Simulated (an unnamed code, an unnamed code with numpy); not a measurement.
# Band extrema and thermoelectric coefficients of SnO2, part 3 of 3

How do electrons and holes move in SnO2? Find the band edges, their curvature and the transport coefficients against doping.

unnamed code; DFT PBEsol, scalar-relativistic, plane waves, PAW; PAW set soft_1.

So far, gap on the ground-state mesh (eV): step 2 (a first look on a coarse mesh) 1.78; step 3 (relaxing cell and atoms, k-mesh 6×6×6, smearing width 0.02 eV) 1.99. The relaxed cell has a = 8.938 Å (conventional setting).

## Step 5: Bands over the whole zone

A mesh of 8×8×8 points at fixed density shows where the extrema lie and feeds the interpolation.

input.yaml reads:

```yaml
crystal:
  lattice:
    - [0.0, 4.4691677559, 4.4691677559]
    - [4.4691677559, 0.0, 4.4691677559]
    - [4.4691677559, 4.4691677559, 0.0]
  atoms:
    - { symbol: Sn, position: [0.125, 0.125, 0.625] }
    - { symbol: Sn, position: [0.625, 0.125, 0.125] }
    - { symbol: Sn, position: [0.125, 0.625, 0.125] }
    - { symbol: Sn, position: [0.125, 0.125, 0.125] }
    - { symbol: O, position: [0.8906378909, 0.8906378909, 0.8906378909] }
    - { symbol: O, position: [0.8906378909, 0.3280863274, 0.8906378909] }
    - { symbol: O, position: [0.8906378909, 0.8906378909, 0.3280863274] }
    - { symbol: O, position: [0.3280863274, 0.8906378909, 0.8906378909] }
    - { symbol: O, position: [0.9219136726, 0.3593621091, 0.3593621091] }
    - { symbol: O, position: [0.3593621091, 0.3593621091, 0.9219136726] }
    - { symbol: O, position: [0.3593621091, 0.9219136726, 0.3593621091] }
    - { symbol: O, position: [0.3593621091, 0.3593621091, 0.3593621091] }
kpoints:
  mp_grid: { grid: [6, 6, 6] }
  band_path:
    path:
      - [[0.0, 0.0, 0.0], [0.5, 0.0, 0.5], [0.625, 0.25, 0.625]]
      - [[0.375, 0.375, 0.75], [0.0, 0.0, 0.0], [0.5, 0.5, 0.5], [0.5, 0.25, 0.75], [0.5, 0.0, 0.5]]
    npoints: 8
hamiltonian:
  xc: pbesol
  pseudopotentials: { kind: paw, paw: { folder: soft_1 }, xc_functional: pbe }
scf:
  occupations: { method: gaussian, width: 0.01 }
  n_extra_bands: 18
output:
  eigenvalues: true
  boltztrap: { nscf_kmesh: [8, 8, 8] }
basis:
  ecutwfc: 600.0
checkpoint:
  read: start.run
  write: ck
  compress: false
  write_wavefunctions: false
  write_every: 100000
```

The run is started by

```bash
dft run input.yaml --threads 4 --pin off --max-ram 10240MiB --backend cpu --events-out ev --progress --plain --runs-dir out
```

Numbers of over 12 decimals in the logs are rounded to 6 here.

Log:

```text
Warning: checkpoint.read: basis.xc_grid differs: saved 2, current 1 (points along each axis for each point of the dense box; where the key is left out runs that use forces, runs that use the stress, dielectric runs by a finite field, finite-displacement phonons, runs of phonons.displacement_patterns under a GGA or a meta-GGA, phonons by method: dfpt, dielectric runs by the response, runs on support functions, runs on [...]
[...]
Crystal: 12 atoms, lattice volume = 178.529 Å³
Basis set: ecut = 600 eV, 5961 PW (Γ)
Bands: 70, of which v1, the nominal top of the filled ones, is band 52 counted from 1 (51 counted from 0)
Symmetry: 48 space group operations
[...]
k-points: 16 of 216
[...]
SCF iter   1: F=—  HF=-28283.971845 eV  |F-HF|=—  |Δ(HF+E_count)|=         —  Δρ=4.19e-7  dr2=2.48e-10  ethr=6.59e-8  ⟨swp⟩=4.8  Hψ=9019  notcnv=0
eigensolver tolerance schedule: the retry pair's looser diagonalisation over-reported the residual by 276585.66 of it (diagonalisation noise at an unbounded share of the residual, at the tolerance the schedule requests for it); recorded, not acted on — ethr = c·dr2/N_el stays at c = 1.0e-1
[...]
SCF iter   2: F=-28283.971846 eV  HF=-28283.971846 eV  |F-HF|=3.89e-10  |Δ(HF+E_count)|=   3.58e-7  Δρ=3.19e-7  dr2=2.66e-10  ethr=1.00e-12  ⟨swp⟩=8.5  Hψ=4931  notcnv=0
SCF 1 converged in 2 iterations: F = -28283.971846 eV  dr2 = 2.66e-10
[...]
NSCF: frozen V_eff on 50 k-points
[...]
SCF converged after 2 iterations
Free energy (F): -28283.971846 eV
[...]
Internal energy: -28283.971846 eV  (E = F + TS)
E sigma→0 (E₀):  -28283.971846 eV
Fermi energy:    6.497539 eV
[...]
--- Band table (eV; the first three rows and the last of 16) ---
  k-point 0: bands = [... 48 lower, 5.0972, 5.5018, 5.5018, 5.5018, 7.4933, 11.0007, 11.0007, 11.0007, ... 14 higher]
  k-point 1: bands = [... 48 lower, 5.1230, 5.4370, 5.4659, 5.4659, 7.9110, 11.0392, 11.0925, 11.0925, ... 14 higher]
  k-point 2: bands = [... 48 lower, 5.1749, 5.2922, 5.3765, 5.3765, 8.7169, 10.9598, 11.2755, 11.2755, ... 14 higher]
  k-point 15: bands = [... 48 lower, 5.0958, 5.0958, 5.3950, 5.3950, 10.1857, 10.1857, 11.5031, 11.5031, ... 14 higher]
```

Wall time 17 s (4 threads of Arm Neoverse V2, shared host); peak memory 0.94 GiB; 65 s of CPU time.

Numbers from this step:

```
energy per atom : -2356.9977 eV
```

Electronic bands along the path, in eV, zero at the Fermi level of the run; v1 is the highest filled band, c1 the lowest empty one:

| point | v4 | v3 | v2 | v1 | c1 | c2 | c3 | c4 |
| --- | --- | --- | --- | --- | --- | --- | --- | --- |
| Γ | -1.40 | -1.00 | -1.00 | -1.00 | 1.00 | 4.50 | 4.50 | 4.50 |
| halfway | -1.46 | -1.30 | -1.01 | -1.01 | 2.07 | 4.42 | 4.80 | 4.80 |
| X | -1.54 | -1.54 | -1.02 | -1.02 | 3.65 | 3.65 | 5.05 | 5.05 |
| halfway | -1.50 | -1.48 | -1.06 | -1.04 | 3.60 | 3.72 | 5.03 | 5.04 |
| U | -1.44 | -1.38 | -1.14 | -1.08 | 3.44 | 3.91 | 4.97 | 5.01 |
| jump to K | -1.44 | -1.38 | -1.14 | -1.08 | 3.44 | 3.91 | 4.97 | 5.01 |
| halfway | -1.28 | -1.17 | -1.15 | -1.08 | 2.12 | 4.51 | 4.74 | 4.78 |
| Γ | -1.40 | -1.00 | -1.00 | -1.00 | 1.00 | 4.50 | 4.50 | 4.50 |
| halfway | -1.35 | -1.13 | -1.07 | -1.07 | 1.81 | 4.54 | 4.69 | 4.69 |
| L | -1.26 | -1.26 | -1.21 | -1.21 | 2.69 | 4.28 | 4.87 | 4.87 |
| halfway | -1.35 | -1.26 | -1.20 | -1.15 | 3.03 | 4.20 | 4.89 | 4.93 |
| W | -1.34 | -1.34 | -1.15 | -1.15 | 3.70 | 3.70 | 4.99 | 4.99 |
| halfway | -1.45 | -1.45 | -1.07 | -1.07 | 3.68 | 3.68 | 5.02 | 5.02 |
| X | -1.54 | -1.54 | -1.02 | -1.02 | 3.65 | 3.65 | 5.05 | 5.05 |

The path shows a direct gap of 1.99 eV (valence top at Γ, conduction bottom at Γ).

## Step 6: Curvature at the band edges

The curvature is taken from levels at small steps around each extremum, in 13 directions and at two step lengths.

input.yaml: that of step 5 with these lines changed.

```diff
@@ -20,7 +20,2 @@
   mp_grid: { grid: [6, 6, 6] }
-  band_path:
-    path:
-      - [[0.0, 0.0, 0.0], [0.5, 0.0, 0.5], [0.625, 0.25, 0.625]]
-      - [[0.375, 0.375, 0.75], [0.0, 0.0, 0.0], [0.5, 0.5, 0.5], [0.5, 0.25, 0.75], [0.5, 0.0, 0.5]]
-    npoints: 8
 hamiltonian:
@@ -33,3 +28,13 @@
   eigenvalues: true
-  boltztrap: { nscf_kmesh: [8, 8, 8] }
+  eigenstates:
+    kpoints:
+      - [0.0, 0.0, 0.0]
+      - [0.0, 0.005690321, 0.005690321]
+      - [0.005690321, 0.0, 0.005690321]
+      - [0.005690321, 0.005690321, 0.0]
+      - [0.004023665, 0.004023665, 0.008047329]
+      - [-0.004023665, 0.004023665, 0.0]
+      - [0.004023665, 0.008047329, 0.004023665]
+      - [-0.004023665, 0.0, 0.004023665]
+      [... 98 more points cut here ...]
 basis:
```

Log:

```text
[...]
Crystal: 12 atoms, lattice volume = 178.529 Å³
Basis set: ecut = 600 eV, 5961 PW (Γ)
Bands: 70, of which v1, the nominal top of the filled ones, is band 52 counted from 1 (51 counted from 0)
Symmetry: 48 space group operations
[...]
k-points: 16 of 216
[...]
SCF iter   2: F=-28283.971846 eV  HF=-28283.971846 eV  |F-HF|=3.89e-10  |Δ(HF+E_count)|=   3.58e-7  Δρ=3.19e-7  dr2=2.66e-10  ethr=1.00e-12  ⟨swp⟩=8.5  Hψ=4931  notcnv=0
SCF 1 converged in 2 iterations: F = -28283.971846 eV  dr2 = 2.66e-10
[...]
SCF converged after 2 iterations
Free energy (F): -28283.971846 eV
[...]
Internal energy: -28283.971846 eV  (E = F + TS)
E sigma→0 (E₀):  -28283.971846 eV
Fermi energy:    6.497539 eV
[...]
--- Band table (eV; the first three rows and the last of 16) ---
  k-point 0: bands = [... 48 lower, 5.0972, 5.5018, 5.5018, 5.5018, 7.4933, 11.0007, 11.0007, 11.0007, ... 14 higher]
  k-point 1: bands = [... 48 lower, 5.1230, 5.4370, 5.4659, 5.4659, 7.9110, 11.0392, 11.0925, 11.0925, ... 14 higher]
  k-point 2: bands = [... 48 lower, 5.1749, 5.2922, 5.3765, 5.3765, 8.7169, 10.9598, 11.2755, 11.2755, ... 14 higher]
  k-point 15: bands = [... 48 lower, 5.0958, 5.0958, 5.3950, 5.3950, 10.1857, 10.1857, 11.5031, 11.5031, ... 14 higher]
```

It took 29 s on 4 threads; peak memory 1.4 GiB.

Numbers from this step:

```yaml
gap: 1.992 eV
least_direct_gap_at_the_extrema: 1.992 eV
```

Principal masses from central differences at 0.008 and 0.03 1/Å; none where several bands meet, where no mass tensor could be fitted or where the gap at the point is too small for a parabola. Band extrema:

| band | point | k1 | k2 | k3 | valleys in the zone | degeneracy | E - E_VBM (eV) | direct gap there (eV) | m1 (m_e) | m2 (m_e) | m3 (m_e) | DOS mass of one valley (m_e) | conductivity mass (m_e) | non-parabolicity (1/eV) |
| --- | --- | --- | --- | --- | --- | --- | --- | --- | --- | --- | --- | --- | --- | --- |
| conduction | Γ | 0 | 0 | 0 | 1 | 1 | 1.992 | 1.992 | 0.324 | 0.324 | 0.324 | 0.324 | 0.324 | - |
| valence | Γ | 0 | 0 | 0 | 1 | 3 | 0 | 1.992 | - | - | - | - | - | - |

Cartesian directions of the cell. Directional masses, by row:

| band | point | branch from the edge | offset from the edge (eV) | m along 100 (m_e) | m along 010 (m_e) | m along 001 (m_e) | m along 110 (m_e) | m along 101 (m_e) | m along 011 (m_e) | m along 111 (m_e) |
| --- | --- | --- | --- | --- | --- | --- | --- | --- | --- | --- |
| conduction | Γ | 1 | 0 | 0.324 | 0.324 | 0.324 | 0.324 | 0.324 | 0.324 | 0.324 |
| valence | Γ | 1 | 0 | 15 | 15 | 15 | 14.5 | 14.5 | 14.5 | 4.14 |
| valence | Γ | 2 | 0 | 15 | 15 | 15 | 3.04 | 3.04 | 3.04 | 4.14 |
| valence | Γ | 3 | 0 | 1.34 | 1.34 | 1.34 | 2.07 | 2.07 | 2.07 | 2.51 |

The band alignment (eV, zero at the valence-band maximum):

|  | energy (eV) |
| --- | --- |
| conduction Γ | 1.99 |
| valence Γ | 0.00 |
| valence Γ | 0.00 |
| valence Γ | 0.00 |

The refined gap is 1.992 eV, within a few meV of the value on the ground-state mesh. The valence top is threefold here, which spin–orbit coupling would split.

## Step 7: Boltzmann transport at constant relaxation time

Boltzmann transport with one relaxation time: doping only moves the chemical potential, and τ drops out of the Seebeck and Hall coefficients.

This step: DFT PBEsol, scalar-relativistic, plane waves, PAW; PAW set soft_1 (unnamed code with numpy post-processing).

Numbers from this step:

```yaml
hole_density_of_states_mass_at_300_k: 16.7 m_e, all valleys
electron_density_of_states_mass_at_300_k: 0.318 m_e, all valleys; rough where light
gap_used: 1.992 eV
```

Rigid bands, constant relaxation time; rows that the mesh does not resolve are left out; x, y and z agree. Transport, by row, the first 40 of 47 rows:

| T (K) | doping (cm^-3, + holes) | mu - E_VBM (eV) | S x (uV/K) | sigma/tau x (1/(Ω m s)) | kappa_e/tau x (W/(m K s)) | S² sigma/tau x (W/(m K² s)) | R_H, B along z (cm³/C) | Lorenz number (1e-8 V²/K²) | conductivity mass (m_e) | minority/majority carriers | mean S with tau ~ 1/DOS (uV/K) |
| --- | --- | --- | --- | --- | --- | --- | --- | --- | --- | --- | --- |
| 300 | -1.00e21 | 2.846 | -11.7 | 5.16e19 | 3.79e14 | 7.02e9 | -0.00624 | 2.45 | 0.546 | 2.70e-48 | -1.2 |
| 300 | -3.00e20 | 2.425 | -24.7 | 1.99e19 | 1.44e14 | 1.22e10 | -0.0208 | 2.41 | 0.425 | 1.00e-40 | -11.7 |
| 300 | -1.00e20 | 2.213 | -48.7 | 7.34e18 | 5.17e13 | 1.74e10 | -0.0625 | 2.35 | 0.384 | 1.10e-36 | -21.8 |
| 300 | -3.00e19 | 2.092 | -96 | 2.37e18 | 1.55e13 | 2.19e10 | -0.209 | 2.18 | 0.356 | 4.10e-34 | -65.6 |
| 300 | -1.00e19 | 2.031 | -163.4 | 8.26e17 | 4.96e12 | 2.21e10 | -0.625 | 2 | 0.341 | 1.30e-32 | -125.7 |
| 300 | -3.00e18 | 1.987 | -255.3 | 2.53e17 | 1.44e12 | 1.65e10 | -2.08 | 1.9 | 0.334 | 2.40e-31 | -212.2 |
| 300 | -1.00e18 | 1.954 | -346.3 | 8.49e16 | 4.75e11 | 1.02e10 | -6.23 | 1.86 | 0.332 | 2.50e-30 | -301.1 |
| 300 | -1.00e17 | 1.893 | -543 | 8.52e15 | 4.72e10 | 2.51e9 | -62.3 | 1.85 | 0.331 | 2.70e-28 | -496.9 |
| 300 | 1.00e17 | 0.252 | 1042 | 6.60e14 | 2.35e9 | 7.16e8 | 42.6 | 1.19 | 4.27 | 2.70e-28 | 1022 |
| 300 | 1.00e18 | 0.1925 | 843.2 | 6.60e15 | 2.35e10 | 4.69e9 | 4.26 | 1.19 | 4.27 | 2.70e-30 | 823.4 |
| 300 | 3.00e18 | 0.1641 | 748.5 | 1.98e16 | 7.04e10 | 1.11e10 | 1.42 | 1.19 | 4.27 | 3.00e-31 | 728.8 |
| 300 | 1.00e19 | 0.1329 | 644.8 | 6.60e16 | 2.35e11 | 2.74e10 | 0.426 | 1.19 | 4.27 | 2.70e-32 | 625.1 |
| 300 | 3.00e19 | 0.1044 | 550.1 | 1.98e17 | 7.04e11 | 5.99e10 | 0.142 | 1.19 | 4.27 | 3.00e-33 | 530.5 |
| 300 | 1.00e20 | 0.073 | 446.4 | 6.59e17 | 2.35e12 | 1.31e11 | 0.0425 | 1.19 | 4.27 | 2.60e-34 | 427.2 |
| 300 | 3.00e20 | 0.0436 | 351.7 | 1.97e18 | 7.04e12 | 2.44e11 | 0.0141 | 1.19 | 4.28 | 2.80e-35 | 333.8 |
| 300 | 1.00e21 | 0.009 | 248 | 6.52e18 | 2.35e13 | 4.01e11 | 0.00417 | 1.2 | 4.32 | 2.20e-36 | 233.6 |
| 600 | -1.00e21 | 2.841 | -23.8 | 5.15e19 | 7.46e14 | 2.92e10 | -0.00624 | 2.41 | 0.547 | 6.10e-24 | -3.1 |
| 600 | -3.00e20 | 2.419 | -49 | 1.97e19 | 2.74e14 | 4.73e10 | -0.0208 | 2.31 | 0.429 | 7.10e-20 | -22.9 |
| 600 | -1.00e20 | 2.203 | -92.9 | 7.24e18 | 9.45e13 | 6.25e10 | -0.0625 | 2.18 | 0.389 | 1.40e-17 | -52.5 |
| 600 | -3.00e19 | 2.069 | -165.3 | 2.30e18 | 2.77e13 | 6.28e10 | -0.209 | 2.01 | 0.368 | 6.30e-16 | -119.8 |
| 600 | -1.00e19 | 1.988 | -247.9 | 7.86e17 | 9.06e12 | 4.83e10 | -0.627 | 1.92 | 0.358 | 8.90e-15 | -199.8 |
| 600 | -3.00e18 | 1.917 | -346.9 | 2.38e17 | 2.69e12 | 2.87e10 | -2.09 | 1.88 | 0.355 | 1.20e-13 | -297.3 |
| 600 | -1.00e18 | 1.858 | -440.2 | 7.97e16 | 8.94e11 | 1.54e10 | -6.26 | 1.87 | 0.354 | 1.10e-12 | -390.1 |
| 600 | -1.00e17 | 1.738 | -638 | 7.98e15 | 8.93e10 | 3.25e9 | -62.6 | 1.86 | 0.353 | 1.10e-10 | -587.7 |
| 600 | 1.00e17 | 0.5537 | 1078 | 5.28e14 | 2.61e9 | 6.14e8 | 43.7 | 0.823 | 5.33 | 1.10e-10 | 1075 |
| 600 | 1.00e18 | 0.4347 | 879.5 | 5.28e15 | 2.61e10 | 4.09e9 | 4.37 | 0.823 | 5.33 | 1.10e-12 | 876.6 |
| 600 | 3.00e18 | 0.3779 | 784.8 | 1.58e16 | 7.83e10 | 9.77e9 | 1.46 | 0.823 | 5.33 | 1.30e-13 | 781.9 |
| 600 | 1.00e19 | 0.3156 | 681.1 | 5.28e16 | 2.61e11 | 2.45e10 | 0.437 | 0.823 | 5.33 | 1.10e-14 | 678.2 |
| 600 | 3.00e19 | 0.2587 | 586.4 | 1.58e17 | 7.83e11 | 5.45e10 | 0.146 | 0.824 | 5.34 | 1.30e-15 | 583.5 |
| 600 | 1.00e20 | 0.1961 | 482.5 | 5.27e17 | 2.61e12 | 1.23e11 | 0.0437 | 0.826 | 5.34 | 1.10e-16 | 479.7 |
| 600 | 3.00e20 | 0.1384 | 387.5 | 1.58e18 | 7.85e12 | 2.37e11 | 0.0146 | 0.831 | 5.37 | 1.20e-17 | 385 |
| 600 | 1.00e21 | 0.0731 | 282.7 | 5.17e18 | 2.63e13 | 4.13e11 | 0.00436 | 0.849 | 5.45 | 1.00e-18 | 281 |
| 900 | -3.00e20 | 2.409 | -72.1 | 1.94e19 | 3.85e14 | 1.01e11 | -0.0209 | 2.21 | 0.436 | 7.90e-13 | -35.2 |
| 900 | -1.00e20 | 2.184 | -129.7 | 7.08e18 | 1.31e14 | 1.19e11 | -0.0627 | 2.05 | 0.398 | 4.30e-11 | -81.6 |
| 900 | -3.00e19 | 2.031 | -213.7 | 2.22e18 | 3.87e13 | 1.02e11 | -0.209 | 1.93 | 0.38 | 1.00e-9 | -161 |
| 900 | -1.00e19 | 1.927 | -301.5 | 7.54e17 | 1.28e13 | 6.85e10 | -0.628 | 1.88 | 0.374 | 1.20e-8 | -247.2 |
| 900 | -3.00e18 | 1.827 | -402.7 | 2.28e17 | 3.82e12 | 3.69e10 | -2.09 | 1.86 | 0.371 | 1.40e-7 | -347.8 |
| 900 | -1.00e18 | 1.74 | -496.6 | 7.60e16 | 1.27e12 | 1.88e10 | -6.28 | 1.86 | 0.371 | 1.30e-6 | -441.5 |
| 900 | -1.00e17 | 1.56 | -694.6 | 7.61e15 | 1.27e11 | 3.67e9 | -62.8 | 1.86 | 0.37 | 1.30e-4 | -639.4 |
| 900 | 1.00e17 | 0.8687 | 1095 | 4.27e14 | 9.33e9 | 5.11e8 | 41.9 | 2.43 | 6.6 | 1.30e-4 | - |

Mean of the diagonal. Seebeck coefficient against p-type doping:

| p-type doping (cm^-3) | 300 K (μV/K) | 600 K (μV/K) | 900 K (μV/K) |
| --- | --- | --- | --- |
| 1.0e17 | 1042 | 1078 | 1095 |
| 1.0e18 | 843 | 880 | 902 |
| 3.0e18 | 748 | 785 | 808 |
| 1.0e19 | 645 | 681 | 704 |
| 3.0e19 | 550 | 586 | 609 |
| 1.0e20 | 446 | 482 | 505 |
| 3.0e20 | 352 | 388 | 410 |
| 1.0e21 | 248 | 283 | 306 |

The density of states has structure finer than the step of the table below, so its rows give means over 0.1 eV, whole bins alone (the curve runs from -1.5 to 3.48 eV). Peaks (eV: height): -0.94: 15.7, -0.60: 33.8, -0.36: 22.3, -0.26: 21.5, -0.14: 27.8.

Table of density of states by energy, zero at the valence-band maximum; means over each step:

energy (eV), density of states (states/eV/cell) and a bar:
```
     -1.4        5.1 ######
     -1.3        6.7 ########
     -1.2        5.5 #######
     -1.1        5.9 #######
     -1.0       10.6 #############
     -0.9       12.8 ###############
     -0.8        9.5 ###########
     -0.7       22.2 ###########################
     -0.6       24.9 ##############################
     -0.5       13.6 ################
     -0.4       20.4 #########################
     -0.3       17.7 #####################
     -0.2       16.4 ####################
     -0.1       22.1 ###########################
      0.0        7.0 ########
      0.1        0.0 
      0.2        0.0 
      0.3        0.0 
      0.4        0.0 
      0.5        0.0 
      0.6        0.0 
      0.7        0.0 
      0.8        0.0 
      0.9        0.0 
      1.0        0.0 
      1.1        0.0 
      1.2        0.0 
      1.3        0.0 
      1.4        0.0 
      1.5        0.0 
      1.6        0.0 
      1.7        0.0 
      1.8        0.0 
      1.9        0.0 
      2.0        0.0 
      2.1        0.1 
      2.2        0.1 
      2.3        0.2 
      2.4        0.2 
      2.5        0.2 
      2.6        0.3 
      2.7        0.3 
      2.8        0.4 
      2.9        0.4 #
      3.0        0.5 #
      3.1        0.5 #
      3.2        0.6 #
      3.3        0.7 #
      3.4        0.8 #
```

Settings: bands on 8×8×8 points, 216 star functions (5 a point), sums on 60×60×60; no shift of the gap.

The thermal density-of-states mass of electrons, 0.32 mₑ, agrees with 0.32 mₑ from the curvature and the valley count.

## Step 8: Summary of results

- gap: 1.992 eV, direct
- valence-band maximum: Γ
- conduction-band minimum: Γ
- electron masses (mₑ): 0.324, 0.324, 0.324
- hole masses along [100], from the top branch down (mₑ): 15, 15, 1.34
- hole masses along [111], from the top branch down (mₑ): 4.14, 4.14, 2.51
- Seebeck coefficient at 300 K, n-type 1e19 cm⁻³ (x, y, z): -163, -163, -163 µV/K
- Seebeck coefficient at 300 K, p-type 1e19 cm⁻³ (x, y, z): 645, 645, 645 µV/K

In words: SnO2 has a direct gap of 1.99 eV at this level, from Γ to Γ, with conductivity masses of 0.32 mₑ (from the curvature) for electrons and 4.3 mₑ (thermal average) for holes. The conduction valley is nearly isotropic. The valence top is 3-fold degenerate, so holes have several branches whose masses depend on direction. Spin–orbit coupling, left out here, would split a branch off, which lowers the hole density of states and the p-type Seebeck coefficient. At 1e20 cm⁻³ and 300 K the power factor over τ is larger for holes, by a factor of 7.5; equal relaxation times are assumed, which favours heavy bands. Between 1e17 and 1e18 cm⁻³ the Seebeck coefficient of holes falls by 198 µV/K, the (k/e) ln 10 = 198 µV/K a decade of a non-degenerate gas. At 300 K and 1e18 cm⁻³ the holes give a Lorenz number of 1.19e-8 V²/K², against 1.86e-8 for one parabolic band: bands that are flat along one direction or narrow against kT pull it down (1.49e-8 in two dimensions). Holes this heavy tend to trap themselves as small polarons, for which band transport fails. Semilocal functionals usually give gaps that are too small, and light masses that are too light along with them. Spin–orbit coupling is left out, which can shift and split bands of the heavier elements. The PAW files were made for PBE, whichever functional acts on the valence electrons.

[Launcher and loader lines and one remark on files are left out of these logs.]

[Logs are printed without paths, hosts, clocks, repeated set-up lines and the standing remarks that a program may print on its own settings, such as how far it seeks lower states.]

[Hosts, paths, dates, database ids (printed as entryN), source tags and the programs' standing remarks are cut or masked in the printed files.]
